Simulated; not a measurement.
**Vibrations at H_i in LaNbO4 (C2/c)**

Which modes are local to H_i in LaNbO4 (C2/c), and how do they shift with mass?

Program: an electronic-structure code. Level of theory: plane-wave PAW DFT, LDA; finite-displacement force constants among the atoms nearest to a defect, the others at rest. Results are calculated unless marked as measured.

**1. Set-up**

The cell holds 49 atoms: 8 La, 8 Nb, 32 O and 1 H. Its edges and angles: a = 7.158 Å, b = 11.267 Å, c = 10.202 Å, α = 90.0°, β = 129.8°, γ = 90.0°. It derives from LaNbO4 (space group C2/c). Nearest the centre at fractional (0.500, 0.151, 0.375): H49 at 1.61 Å, O17 at 1.97 Å, O20 at 2.14 Å, O13 at 2.23 Å, O16 at 2.23 Å, O21 at 2.34 Å, O48 at 2.53 Å, La28 at 2.57 Å. The cell carries charge +1.

The cell's shortest repeat is 7.2 Å.

**2. Vibrational modes, charge +1**

Forces under small displacements give the force constants. A mode that lives on the defect needs only the atoms around it, at up to six displacements each.

The 14 atoms nearest to the defect's light atom are displaced in turn, the others stay at rest.

The choice cuts a shell of neighbours at 3.55 Å, so modes on the outermost atoms depend on the cut, which can also split degenerate modes.

phon.qp1.n14/input.yaml

```yaml
crystal:
  lattice:
    - [7.15764699, 0.0, 0.06930298]
    - [0.0, 11.26675315, 0.0]
    - [-6.59937177, 0.0, 7.78023193]
  atoms:
    - { symbol: La, position: [0.00627770332, 0.36739098847, 0.37718155913] }
    - { symbol: La, position: [0.50455026468, 0.86701520133, 0.3764346073] }
    - { symbol: La, position: [0.00589405692, 0.62824222635, 0.12625190896] }
    - { symbol: La, position: [0.50165535342, 0.12536068024, 0.12558778618] }
    - { symbol: Nb, position: [0.00554904954, 0.89675559576, 0.37764098909] }
    - { symbol: Nb, position: [0.52301462293, 0.41568852179, 0.37431660976] }
    - { symbol: Nb, position: [-0.00521192516, 0.08781584055, 0.12635599401] }
    - { symbol: Nb, position: [0.50160549226, 0.59895293894, 0.12039124167] }
    - { symbol: O, position: [0.27275637428, 0.46904417157, 0.1477255113] }
    - { symbol: O, position: [0.77406059117, 0.96318178358, 0.15114811987] }
    - { symbol: O, position: [0.23106998612, 0.9647631367, 0.09954817302] }
    - { symbol: O, position: [0.73702823832, 0.46490126564, 0.10244779281] }
    - { symbol: O, position: [0.2361419248, 0.02814828455, 0.35263896879] }
    - { symbol: O, position: [0.73120543835, 0.53079878957, 0.35176639462] }
    - { symbol: O, position: [0.28494996126, 0.52442675179, 0.4041754811] }
    - { symbol: O, position: [0.77028200768, 0.03059824674, 0.40121336849] }
    - { symbol: O, position: [0.34922784008, 0.2857503956, 0.39981487006] }
    - { symbol: O, position: [0.8602616061, 0.79058554972, 0.42508821898] }
    - { symbol: O, position: [0.14864062024, 0.78995959289, 0.32846126174] }
    - { symbol: O, position: [0.64493914517, 0.29453132501, 0.32771415214] }
    - { symbol: O, position: [0.1583353579, 0.20407227465, 0.09908897531] }
    - { symbol: O, position: [0.64894139896, 0.70403011981, 0.07497779752] }
    - { symbol: O, position: [0.36191165405, 0.70383665147, 0.1735282558] }
    - { symbol: O, position: [0.86172408223, 0.2006002413, 0.1776946304] }
    - { symbol: La, position: [0.00591647016, 0.36570708528, 0.87886510758] }
    - { symbol: La, position: [0.50312389339, 0.86748942791, 0.87418962724] }
    - { symbol: La, position: [0.00848348724, 0.62918615751, 0.6293731713] }
    - { symbol: La, position: [0.50569339402, 0.1247084321, 0.62756991207] }
    - { symbol: Nb, position: [0.00425424979, 0.89709238207, 0.87537076478] }
    - { symbol: Nb, position: [0.50446646047, 0.39835797137, 0.87637982316] }
    - { symbol: Nb, position: [0.00446439434, 0.09598801894, 0.62607365999] }
    - { symbol: Nb, position: [0.50691496376, 0.59607561111, 0.62872433133] }
    - { symbol: O, position: [0.27111306421, 0.46406799308, 0.65119759675] }
    - { symbol: O, position: [0.77165978978, 0.96279465611, 0.65187174068] }
    - { symbol: O, position: [0.23580033981, 0.96349281103, 0.60059394202] }
    - { symbol: O, position: [0.74686450164, 0.46338137483, 0.60571037752] }
    - { symbol: O, position: [0.2380071291, 0.03013157589, 0.85083816005] }
    - { symbol: O, position: [0.73814461915, 0.52995344269, 0.85160900709] }
    - { symbol: O, position: [0.27260922023, 0.53113422559, 0.90041814009] }
    - { symbol: O, position: [0.76658184179, 0.02974575243, 0.89867642739] }
    - { symbol: O, position: [0.36295827807, 0.29272237748, 0.92788256672] }
    - { symbol: O, position: [0.86086234277, 0.79072946929, 0.92456425268] }
    - { symbol: O, position: [0.15127010755, 0.79045761046, 0.82931782844] }
    - { symbol: O, position: [0.64443917436, 0.29235080118, 0.82330943197] }
    - { symbol: O, position: [0.14722959651, 0.20254772201, 0.57576717782] }
    - { symbol: O, position: [0.6471779061, 0.70086440687, 0.57555039687] }
    - { symbol: O, position: [0.3605048112, 0.70275831343, 0.67410985405] }
    - { symbol: O, position: [0.86366633035, 0.20117225003, 0.67935304015] }
    - { symbol: H, position: [0.28013729698, 0.24478447416, 0.28722414209] }
  host:
    repeats: [1, 1, 2]
    atoms:
      - { symbol: La, position: [0.0, 0.3685484, 0.75] }
      - { symbol: La, position: [0.5, 0.8685484, 0.75] }
      # ... 22 more atoms of the perfect host
total_charge: 1
basis:
  ecutwfc: 420
  xc_grid: 2
hamiltonian:
  xc: lda
kpoints:
  mp_grid: { grid: [1, 1, 1] }
scf:
  occupations: { method: fermi_dirac, width: 0.01 }
  max_iter: 100
output: {}
checkpoint:
  read: "../qp1.relax_smeared.run"
  write: "../phon.qp1.n14.run"
  compress: false
  write_wavefunctions: false
  write_every: 100000
phonons:
  supercell: [1, 1, 1]
  displaced_sites: [0, 3, 5, 6, 8, 12, 14, 16, 19, 20, 23, 27, 47, 48]
```

On the command line:

```console
$ dft run input.yaml --threads 4 --pin off --max-ram 7536MiB --backend cpu --events-out ev --progress --plain --runs-dir out
```

Numbers of over 12 decimals in the logs are rounded to 6 here.

The log of the run:

```text
[... repeated set-up lines and file paths are left out, and long positions are rounded to six places ...]
Engine: dft, x86_64-unknown-linux-gnu
Pseudopotentials: kind: paw
Pseudopotential: La, paw, valence charge 11, recommended cutoff 420 eV (normal), La.paw
Pseudopotential: Nb, paw, valence charge 13, recommended cutoff 420 eV (normal), Nb.paw
Pseudopotential: O, paw, valence charge 6, recommended cutoff 420 eV (normal), O.paw
Pseudopotential: H, paw, valence charge 1, recommended cutoff 420 eV (normal), H.paw
Functional definition: SPW92
  exchange = slater_x
  correlation = pw_c
Crystal: 49 atoms, lattice volume = 632.578 Å³
Basis set: ecut = 420 eV, 12307 PW (Γ), exchange–correlation on 96×160×144 points (8 copies of the dense FFT grid, shifted against one another)
Bands: 241, of which v1, the nominal top of the filled ones, is band 192 counted from 1 (191 counted from 0)
Symmetry: 1 space group operations
k-points: 1
Non-local potential: La, projectors of the file, l = 0: 3, l = 1: 2, l = 2: 2, l = 3: 3
Non-local potential: Nb, projectors of the file, l = 0: 3, l = 1: 2, l = 2: 2, l = 3: 1
Non-local potential: O, projectors of the file, l = 0: 2, l = 1: 2, l = 2: 1
Non-local potential: H, projectors of the file, l = 0: 2, l = 1: 1
PAW form: soft (Blöchl's): semilocal exchange-correlation on the pseudo side does not see the compensation charge
PAW frozen core: La, regenerated for the run's functional, and the local potential with it (the file was generated under x = pbe(κ = 0.804, μ = 0.219515), c = pbe(β = 0.066725))
PAW frozen core: Nb, regenerated for the run's functional, and the local potential with it (the file was generated under x = pbe(κ = 0.804, μ = 0.219515), c = pbe(β = 0.066725))
PAW frozen core: O, regenerated for the run's functional, and the local potential with it (the file was generated under x = pbe(κ = 0.804, μ = 0.219515), c = pbe(β = 0.066725))
PAW one-centre angular grid: La, 590 points (default); XC on 64 Gauss nodes
PAW one-centre angular grid: Nb, 590 points (default); XC on 64 Gauss nodes
PAW one-centre angular grid: O, 110 points (default); XC on 64 Gauss nodes
PAW one-centre angular grid: H, 110 points (default); XC on 64 Gauss nodes
Initial density: read from a saved state, or passed on in memory by an earlier SCF of this step, an earlier step, the calling program or the single point that the run made first
Initial wavefunctions: those read from a saved state, or passed on in memory by an earlier step or the calling program
Functional: x = slater, c = lda
iter 1 solved again at ethr=2.05e-11 eV; its pass at ethr=3.10e-3 eV (dr2=7.88e-8 eV) is discarded
SCF iter   1: F=—  HF=-102017.874326 eV  |F-HF|=—  |Δ(HF+E_count)|=         —  Δρ=3.58e-6  dr2=7.88e-8  ethr=2.05e-11  ⟨swp⟩=4.0  Hψ=682  notcnv=0
preconditioner: auto → Resta (q_TF=auto, 2.511 Å⁻¹)  ε∞=5.8  [insulator: Δε(μ)=3.445 eV  Ē_g=11.761 eV  σ=0.010 eV  W_gap=1.00  n_scr=164 (ndim 8)  ℏωp=25.7 eV  f_vac=0.025  D(μ)=0.00/eV (n_scr^D=0)  ε∞_Penn≈5.8]
SCF iter   2: F=—  HF=-102017.874326 eV  |F-HF|=—  |Δ(HF+E_count)|=   1.26e-8  Δρ=1.45e-6  dr2=1.39e-8  ethr=2.05e-11  ⟨swp⟩=2.0  Hψ=393  notcnv=0
SCF iter   3: F=—  HF=-102017.874326 eV  |F-HF|=—  |Δ(HF+E_count)|=   1.56e-9  Δρ=6.98e-7  dr2=4.77e-9  ethr=3.63e-12  ⟨swp⟩=2.0  Hψ=337  notcnv=0
SCF iter   4: F=—  HF=-102017.874326 eV  |F-HF|=—  |Δ(HF+E_count)|=  1.46e-10  Δρ=6.18e-7  dr2=2.31e-9  ethr=1.24e-12  ⟨swp⟩=2.0  Hψ=393  notcnv=0
SCF iter   5: F=-102017.874326 eV  HF=-102017.874326 eV  |F-HF|=0.00e0  |Δ(HF+E_count)|=  4.37e-10  Δρ=9.86e-8  dr2=6.01e-11  ethr=1.00e-12  ⟨swp⟩=4.0  Hψ=1040  notcnv=0
SCF 1 converged in 5 iterations: F = -102017.874326 eV  dr2 = 6.01e-11
[...]
SCF 2 converged in 10 iterations: F = -102017.874281 eV  dr2 = 3.21e-12
[...]
SCF 3 converged in 5 iterations: F = -102017.874296 eV  dr2 = 3.85e-12
[...]
SCF 10 converged in 10 iterations: F = -102017.874289 eV  dr2 = 3.82e-12
[...]
SCF 11 converged in 5 iterations: F = -102017.874278 eV  dr2 = 4.03e-12
[...]
SCF 12 converged in 9 iterations: F = -102017.874311 eV  dr2 = 3.71e-12
[...]
SCF 13 converged in 5 iterations: F = -102017.874308 eV  dr2 = 4.63e-12
[...]
SCF 14 converged in 9 iterations: F = -102017.874305 eV  dr2 = 2.28e-12
[...]
SCF 81 converged in 6 iterations: F = -102017.874235 eV  dr2 = 8.69e-13
[...]
SCF 82 converged in 11 iterations: F = -102017.874202 eV  dr2 = 1.05e-12
[...]
SCF 83 converged in 6 iterations: F = -102017.874238 eV  dr2 = 5.63e-13
[...]
SCF 84 converged in 10 iterations: F = -102017.874194 eV  dr2 = 2.94e-12
[...]
SCF 85 converged in 5 iterations: F = -102017.874215 eV  dr2 = 5.31e-12
SCF converged after 5 iterations
Free energy (F): -102017.874326 eV
Harris-Foulkes:  -102017.874326 eV  (|F-HF|=0.00e0)
Internal energy: -102017.874326 eV  (E = F + TS)
E sigma→0 (E₀):  -102017.874326 eV
Fermi energy:    11.145398 eV
--- Per-component energies (eV) ---
  E_band       = -1250.569987
  E_kinetic    = 10311.884051
  E_local      = -21405.000692  (includes V_loc(G=0)·N_el)
  E_nonlocal   = 3357.172315
  E_hartree    = 7485.662592
  E_xc         = -4840.619043
  E_vxc        = -5887.105538  (∫ρ·V_xc dr)
  E_paw        = -70376.695850  (= ΣΔE_a)
  E_vpaw       = -2598.924382  (= ΣTr[D̂ρ^β])
  E_aug_tail   = 0.079217  (compensation charges beyond the density's cutoff)
  E_ewald      = -26559.445689
  E_core_change = 9.088773  (= ΣΔE_core)
  E_smearing   = -0.000000  (= −TS)
  E_closure    = -0.000000  (closes the sum)
  E_deformation_potential = 19.775777  (in the stress; not in F)
  Σ components = -102017.874326   (vs F -102017.874326, Δ=0.00e0)
--- Forces (eV/Å), atoms counted from 1 ---
  atom   1  La    -0.00298605    -0.00266839    -0.00393940
  atom   2  La     0.00209438    -0.00028526     0.00196477
  [... 1 atom left out ...]
  atom   4  La     0.00131470    -0.00307539    -0.00077092
  [... 8 atoms left out ...]
  atom  13  O     -0.00057669    -0.00257751     0.00213814
  [... 2 atoms left out ...]
  atom  16  O     -0.00112889     0.00113287     0.00044480
  atom  17  O      0.00037491    -0.00276485    -0.00169763
  [... 2 atoms left out ...]
  atom  20  O     -0.00081157    -0.00003386     0.00084071
  atom  21  O     -0.00089273     0.00214710     0.00048241
  [... 6 atoms left out ...]
  atom  28  La     0.00137987    -0.00052830    -0.00281372
  [... 2 atoms left out ...]
  atom  31  Nb     0.00386776     0.00132873    -0.00293828
  [... 16 atoms left out ...]
  atom  48  O     -0.00107781    -0.00009861     0.00122345
  atom  49  H     -0.00012666     0.00209076     0.00413473
  max |Σ_I F_I| component: 1.59e-6 eV/Å
--- Band table (eV) ---
  k-point 0: bands = ["-44.9056", "-44.6622", "-44.6617", "-44.5968", [... 233 left out ...] "15.0625", "15.0635", "15.0730", "15.0812"]
--- Phonons: 84 displaced members + reference (amplitude 0.0025 Å, Σ member SCF iterations 624) ---
  symmetry images taken by strict's conditions (phonons.symmetry_images: auto; settled by no image being taken that strict refuses)
  force constants formed among 14 of 49 sites (La 0, La 3, Nb 5, Nb 6, O 8, O 12, O 14, O 16, O 19, O 20, O 23, La 27, O 47, H 48); the other 35 at rest. The modes move the named sites alone.
  the frequencies, the zero-point energy and the sums are of the block with the acoustic sum rule laid on its rows. Row sums over every site: 2.7e-4 eV/Å² at the most
  transpose residual: 4.0e-4 eV/Å²
  largest component of a force at the reference: 8.5e-3 eV/Å on a named site, 3.9e-3 eV/Å on a site at rest
  frequencies among the named sites at Γ of the cell (cm⁻¹): 84.92 107.27 124.18 131.16 133.35 142.97 147.55 149.21 161.61 165.61 175.89 192.93 207.89 220.92 226.42 241.87 257.59 277.91 296.91 301.28 312.89 324.50 330.77 342.19 344.74 357.12 366.64 384.56 [...]
  unstable modes among the named sites: 0
  frequencies as built, with no sum rule (cm⁻¹): 84.92 107.27 124.18 131.16 133.35 142.97 147.55 149.21 161.61 165.61 175.89 192.93 207.89 220.92 226.42 241.86 257.59 277.91 296.91 301.28 312.89 324.50 330.77 342.19 344.74 357.11 366.64 384.56 399.47 422.53 [...]
  zero-point energy: 1.095657 eV/cell   skipped modes (ω ≤ 0): 0
  not written: the harmonic force-constant file, the file of eigenvectors (these modes' are written with the force constants), the density of states and the dispersion, which are of every site
```

Run time: 3.2 min. Hardware: 4 threads of AMD EPYC 9R14 (Zen 4), shared host; peak memory 0.94 GiB.

Frequencies (cm⁻¹): 85, 107, 124, 131, 133, 143, 148, 149, 162, 166, 176, 193, 208, 221, 226, 242, 258, 278, 297, 301, 313, 324, 331, 342, 345, 357, 367, 385, 399, 423, 434, 512, 592, 601, 625, 645, 670, 723, 744, 850, 1192, 2752.

The highest modes, neighbours within 0.3 cm⁻¹ together, with the atoms that hold the largest share of the mass-weighted motion:

| mode (cm⁻¹) | modes | mostly on | share |
| --- | --- | --- | --- |
| 2752 | 1 | H49 | 0.94 |
| 1192 | 1 | H49 | 0.94 |
| 850 | 1 | H49 | 0.92 |
| 744 | 1 | 5 O atoms | 0.89 |
| 723 | 1 | 5 O atoms | 0.89 |
| 670 | 1 | 2 O atoms | 0.92 |
| 645 | 1 | 4 O atoms | 0.89 |
| 625 | 1 | 5 O atoms | 0.84 |
| 601 | 1 | 4 O atoms | 0.82 |
| 592 | 1 | O15 | 0.84 |
| 512 | 1 | O17 | 0.75 |
| 434 | 1 | 5 O atoms | 0.87 |

Displacements in the mode at 2752 cm⁻¹, the longest set to 1:

| atom | x | y | z |
| --- | --- | --- | --- |
| H49 | -0.19 | 0.55 | 0.81 |
| O17 | 0.02 | -0.03 | -0.05 |

The same force constants with one atom's mass changed (harmonic; one of equivalent atoms and modes; a selection: the three modes with most weight on each atom were tried, and rows pass where the shift fits the atom's share). 0.113 u is the muon, whose zero-point motion makes the harmonic value poor.

| atom | mass (u) | new mass (u) | mode (cm⁻¹) | with the new mass (cm⁻¹) | old over new |
| --- | --- | --- | --- | --- | --- |
| H49 | 1.008 | 0.113 | 2752 | 7979 | 0.345 |
| H49 | 1.008 | 0.113 | 1192 | 3474 | 0.343 |
| H49 | 1.008 | 2.014 | 2752 | 2007 | 1.371 |
| H49 | 1.008 | 2.014 | 1192 | 870 | 1.371 |
| H49 | 1.008 | 2.014 | 850 | 636 | 1.336 |
| H49 | 1.008 | 3.016 | 2752 | 1690 | 1.629 |
| H49 | 1.008 | 3.016 | 1192 | 749 | 1.592 |
| H49 | 1.008 | 3.016 | 850 | 538 | 1.578 |
| O17 | 15.999 | 17.999 | 512 | 491 | 1.044 |
| O17 | 15.999 | 17.999 | 434 | 427 | 1.018 |
| O21 | 15.999 | 17.999 | 357 | 353 | 1.013 |
| O17 | 15.999 | 17.999 | 278 | 274 | 1.016 |

**3. Fewer atoms displaced**

How many atoms must move for the mode to settle, and what does each cost?

The input phon.qp1.n1/input.yaml has the atoms of phon.qp1.n14/input.yaml; these sections differ:

```yaml
checkpoint:
  read: "../qp1.relax_smeared.run"
  write: "../phon.qp1.n1.run"
  compress: false
  write_wavefunctions: false
  write_every: 100000
phonons:
  supercell: [1, 1, 1]
  displaced_sites: [48]
```

The log of the run:

```text
[...]
Crystal: 49 atoms, lattice volume = 632.578 Å³
Basis set: ecut = 420 eV, 12307 PW (Γ), exchange–correlation on 96×160×144 points (8 copies of the dense FFT grid, shifted against one another)
Bands: 241, of which v1, the nominal top of the filled ones, is band 192 counted from 1 (191 counted from 0)
Symmetry: 1 space group operations
k-points: 1
[...]
--- Band table (eV) ---
[...]
force constants formed among 1 of 49 sites (H 48); the other 48 at rest. The modes move the named sites alone.
[...]
transpose residual: 2.5e-4 eV/Å²
[...]
frequencies among the named sites at Γ of the cell (cm⁻¹): 820.41 1161.88 2666.73
  unstable modes among the named sites: 0
  frequencies as built, with no sum rule (cm⁻¹): 820.39 1161.88 2666.73
  zero-point energy: 0.288203 eV/cell   skipped modes (ω ≤ 0): 0
[...]
[key lines of the parts left out:]
SCF converged after 5 iterations
Free energy (F): -102017.874326 eV
Fermi energy:    11.145398 eV
```

Wall time 16 s (4 threads); peak memory 0.9 GiB.

The three highest modes against the number of displaced atoms:

| atoms | modes (cm⁻¹) | time |
| --- | --- | --- |
| 1 | 2667, 1162, 820 | 16 s |
| 2 | 2750, 1185, 839 | 30 s |
| 4 | 2751, 1191, 846 | 57 s |
| 8 | 2752, 1192, 849 | 1.8 min |
| 14 | 2752, 1192, 850 | 3.2 min |

**4. What came out**

```
atoms displaced      : 14
highest modes        : 2752, 1192, 850, 744 cm⁻¹
highest mode lies on : H49, share 0.94
```

The highest mode among the displaced atoms lies at 2752 cm⁻¹, with a share of 0.94 on H49. More than 3 % above the host's highest zone-centre mode (819 cm⁻¹, from a linear-response run of the host's unit cell, which may be at another functional or a lower cutoff, so it is good to some per cent) lie 2752 cm⁻¹ (H49), 1192 cm⁻¹ (H49), 850 cm⁻¹ (H49). A mode above the host's spectrum can't spread into the crystal, and holding atoms can only lower the highest mode, so that one is local unless the host has higher modes off the zone centre. In the relaxed cell the nearest neighbours of H49 are O17 at 1.02 Å, O21 at 1.59 Å and Nb6 at 2.35 Å. Deuterium moves the 2752 cm⁻¹ mode to 2007 cm⁻¹, a ratio of 1.371 against √2 = 1.414 for a hydrogen on a fixed wall. These values are harmonic: anharmonicity lowers a free stretch of hydrogen by some per cent, and for hydrogen in a short hydrogen bond or a bridge it is much larger. The highest mode is within 1 % of its last value from 2 atoms on, at 30 s against 3.2 min. Limits: harmonic modes at zero temperature, the far atoms held, one cell of 49 atoms sampled at the zone centre, and LDA's own bond lengths, which move frequencies by a few per cent.

[Logs are printed without paths, hosts, clocks, repeated set-up lines and the standing remarks that a program may print on its own settings, such as how far it seeks lower states.]

[Hosts, paths, dates, database ids (printed as entryN), source tags and the programs' standing remarks are cut or masked in the printed files.]

[For some hosts the program warned that the k-mesh of the response run may be too coarse for force constants and the static dielectric constant; such warnings are not shown here.]
